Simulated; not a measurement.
# MgO (Fm-3m): V_Mg-F_O, q = +1, part 2 of 2

One charge state (+1) of a complex in MgO (Fm-3m), run in a cell of 54 host atoms with 1 site emptied and F put on another atom's site.

Plane-wave PAW DFT, r2SCAN; relaxation and single points of a defect supercell at fixed charge in a uniform background.

So far: The structure; Relaxing the atoms, r2SCAN.

**3. Single point**

Level of this step: plane-wave PAW DFT, r2SCAN; single point of a charged defect supercell on the structure relaxed with r2SCAN; PAW set soft_1.

The relaxed structure is kept and the sampling changed to a 2×2×2 shifted mesh. This run also reports how far each state near the gap is spread.

The sampling is now a 2×2×2 shifted mesh.

qp1.point/input.yaml reads:

```yaml
crystal:
  checkpoint: "../qp1.relax_smeared.run"
  host: checkpoint
total_charge: 1
basis:
  ecutwfc: 500
  xc_grid: 2
hamiltonian:
  xc: r2scan
  pseudopotentials: { kind: paw, paw: { folder: soft_1 } }
kpoints:
  mp_grid: { grid: [2, 2, 2], shift: [0.5, 0.5, 0.5] }
scf:
  occupations: { method: fermi_dirac, width: 0.01 }
  max_iter: 100
output:
  forces: true
  eigenvalues: true
  charged_corrections:
    epsilon: 3.24
    static_epsilon: 10.37
    defect_position: [0.583333, 0.583333, 0.416667]
  eigenstates: { localisation: true }
  populations: true
checkpoint:
  read: "../qp1.relax_smeared.run"
  write: "../qp1.point.run"
  compress: false
  write_wavefunctions: false
  write_every: 100000
```

On the command line:

```sh
$ dft run input.yaml --threads 8 --pin off --max-ram 15073MiB --backend cpu --events-out ev --progress --plain --runs-dir out
```

Numbers of over 12 decimals in the logs are rounded to 6 here.

Log:

```text
[...]
crystal.checkpoint: the structure is that of <dir>, a `relax` run, at its step 6: its result, under r2scan at a charge of 1 e; 53 atoms read, 0 with a starting moment; crystal.structure_sha256 for this input is
[...]
Crystal: 53 atoms, lattice volume = 502.776 Å³
Basis set: ecut = 500 eV, 12675 PW (Γ), exchange–correlation on 144×144×144 points (8 copies of the dense FFT grid, shifted against one another)
Bands: 264, of which v1, the nominal top of the filled ones, is band 211 counted from 1 (210 counted from 0)
Symmetry: 1 space group operations
[...]
k-points: 4 of 8 (time reversal used)
[...]
Stability of the state it starts from, as read at its close in the unpolarized treatment: not read negative (Ritz values of 1 − χ₀K, real part plus size of imaginary part, from 1.1 to 1.2, by its mixing steps under no symmetry)
[...]
SCF iter  18: F=-65770.628379 eV  HF=-65770.628379 eV  |F-HF|=7.58e-8  |Δ(HF+E_count)|=   1.43e-8  Δρ=3.56e-6  dr2=8.86e-8  dr2_τ=2.32e-9  ethr=2.37e-11  ⟨swp⟩=4.5  Hψ=3567  notcnv=0
SCF 1 converged in 18 iterations: F = -65770.628379 eV  dr2 = 8.86e-8
[...]
SCF converged after 18 iterations
Free energy (F): -65770.628379 eV
[...]
Internal energy: -65770.619590 eV  (E = F + TS)
E sigma→0 (E₀):  -65770.623985 eV
Entropy (-TS):   -0.008789 eV (-0.166 meV/atom)
Fermi energy:    7.154489 eV
[...]
--- Forces (eV/Å), atoms counted from 1 ---
  atom   1  Mg    -0.01889632    -0.01868306     0.06429203
  atom   2  O     -0.00633209    -0.00684561    -0.01146061
  [... 18 atoms left out ...]
  atom  21  Mg     0.03710722    -0.02100504     0.01530880
  [... 6 atoms left out ...]
  atom  28  F      0.00979414     0.00881945     0.03369613
  [... 3 atoms left out ...]
  atom  32  O     -0.01857492     0.09405996     0.01927571
  atom  33  Mg    -0.02878444     0.01591372    -0.06241719
  atom  34  O     -0.08443543    -0.00884375    -0.01365388
  atom  35  Mg    -0.00312808     0.01599657    -0.01892483
  [... 8 atoms left out ...]
  atom  44  O      0.09467009    -0.01837441     0.01927348
  atom  45  Mg     0.01404065    -0.02845593    -0.06304939
  atom  46  O     -0.00815937    -0.08355859    -0.01461715
  atom  47  Mg     0.01614660    -0.00274743    -0.01821063
  [... 6 atoms left out ...]
  max |Σ_I F_I| component: 4.42e-3 eV/Å
--- Charged-cell corrections in eV (Makov–Payne, q = +1.000 e, ε = 3.240 of the electrons, 10.370 with the ions) ---
[...]
E_corr1          = +0.807157  (monopole, q²α_M/2εL)
  F Makov-Payne    = n/a  (the rows are of the electrons' constant alone; dft place-levels tells what screens the charge)
[...]
--- Band table (eV) ---
[...]
[... further k-points left out ...]
--- Löwdin populations: 53 sites ---
  site symbol       q [e]
     0     Mg      8.4280
     1      O      7.3627
  [... 18 atoms left out ...]
    20     Mg      8.4252
  [... 6 atoms left out ...]
    27      F      7.7648
  [... 3 atoms left out ...]
    31      O      7.3226
    32     Mg      8.4167
    33      O      7.3133
    34     Mg      8.4167
  [... 8 atoms left out ...]
    43      O      7.3227
    44     Mg      8.4167
    45      O      7.3134
    46     Mg      8.4167
  [... 6 atoms left out ...]
  spilling = 0.008099 (of n_electrons = 422.000000)
```

The job ended after 51 s (8 threads of Arm Neoverse V1, shared host; peak memory 3.5 GiB; 6.6 min of CPU time).

Under r2SCAN at a 2×2×2 shifted mesh the largest force component on this structure is 0.09 eV/Å.

States next to the filling edge at the first k-point, on the run's own zero (eigenstates.tsv). The participation number counts the atoms that a state is spread over, of 53; bands count from 0.

```
spin  band  energy (eV)  occupation  participation  largest share on  share
both   204        6.766        2.00           16.9               O48   0.11
both   205        6.803        2.00           21.5               O50   0.10
both   206        6.857        2.00           21.7               O48   0.09
both   207        6.877        2.00           23.6               O32   0.07
both   208        6.960        2.00           14.7               O50   0.20
both   209        7.123        1.92            9.7               O32   0.16
both   210        7.226        0.00           18.6               O50   0.14
both   211        7.227        0.00           22.0               O46   0.09
both   212       13.405        0.00           50.9               F28   0.04
both   213       15.306        0.00           46.1               F28   0.06
both   214       15.857        0.00           38.0               F28   0.09
```

Löwdin populations of the atoms near the centre, and their excess over far atoms of the same element, which can also hold differences between inequivalent host sites (the log counts sites from 0):

```
atom  distance from the centre (Å)  electrons  excess
 F28                          1.16      7.765       -
Mg33                          2.39      8.417  -0.015
Mg45                          2.39      8.417  -0.015
Mg35                          2.39      8.417  -0.015
Mg47                          2.39      8.417  -0.015
 O32                          2.45      7.323  -0.059
 O34                          2.45      7.313  -0.068
 O46                          2.45      7.313  -0.068
```

From the caveats of place-levels on the r2SCAN run of this state at a 2×2×2 shifted mesh, each cut to its opening words:

- charge +1: how wide its charge is, is not read beside other atoms or cores, and a band state would take no correction
- charge +1: its alignment with the host at atomic sites is doubtful: the cell is too small to show whether the defect's potential has decayed: take a larger one
- charge +1: the far atoms show a dipole or second moment of the defect's charge, for which the correction takes or leaves out 0.748 eV: further moments aren't read, and [...]

**4. Summary of results**

| Property | Result |
| --- | --- |
| charge | +1 |
| total moment | none, the run has no spin polarisation |
| energy over the lowest state of this charge, uncorrected | 0.15 eV |
| energy gained in the first finished relaxation of this state as set up | 1.61 eV, from the randomly displaced start |
| largest displacement from the ideal sites | 0.12 Å |
| atoms nearest to the centre | F 1.16, Mg 2.39, Mg 2.39, Mg 2.39, Mg 2.39, O 2.45, O 2.45, O 2.45, O 2.45 Å |
| states at the filling edge | filled in part |

What this shows: At charge +1 the cell relaxes by 1.61 eV from its start (a figure that depends in part on that start) in its first finished relaxation; after the last one (r2SCAN) atoms stand up to 0.12 Å from the ideal sites. place-levels (r2SCAN) holds charge +1 at 2 μB (lowest) and 0 μB (0.12 eV over the lowest), and puts (+1/0) at 0.00 eV (with band filling) above the valence top, with a gap of 5.68 eV. Another run of this charge, with another spin or start, lies 0.15 eV lower under r2SCAN at a 2×2×2 shifted mesh, a margin that sampling or further relaxation can turn. The energy fell by 1.606 eV from the randomly displaced start; against the sites as typed, O44 ends farthest off, by 0.12 Å, once the mean shift is taken out. Under r2SCAN at a 2×2×2 shifted mesh, some levels at the filling edge are filled in part, under a smearing of 0.01 eV. Fixed occupations did not converge here, and a width of 0.01 eV did. Limits: the images are only 8.9 Å apart; r2SCAN makes the gap too small and tends to spread out bound carriers.

[Logs are printed without paths, hosts, clocks, repeated set-up lines and the standing remarks that a program may print on its own settings, such as how far it seeks lower states.]

[Hosts, paths, dates, database ids (printed as entryN), source tags and the programs' standing remarks are cut or masked in the printed files.]

[A defect's name tells the site on which it was built; relaxed atoms can leave that site.]

[For some hosts the program warned that the k-mesh of the response run may be too coarse for force constants and the static dielectric constant; such warnings are not shown here.]
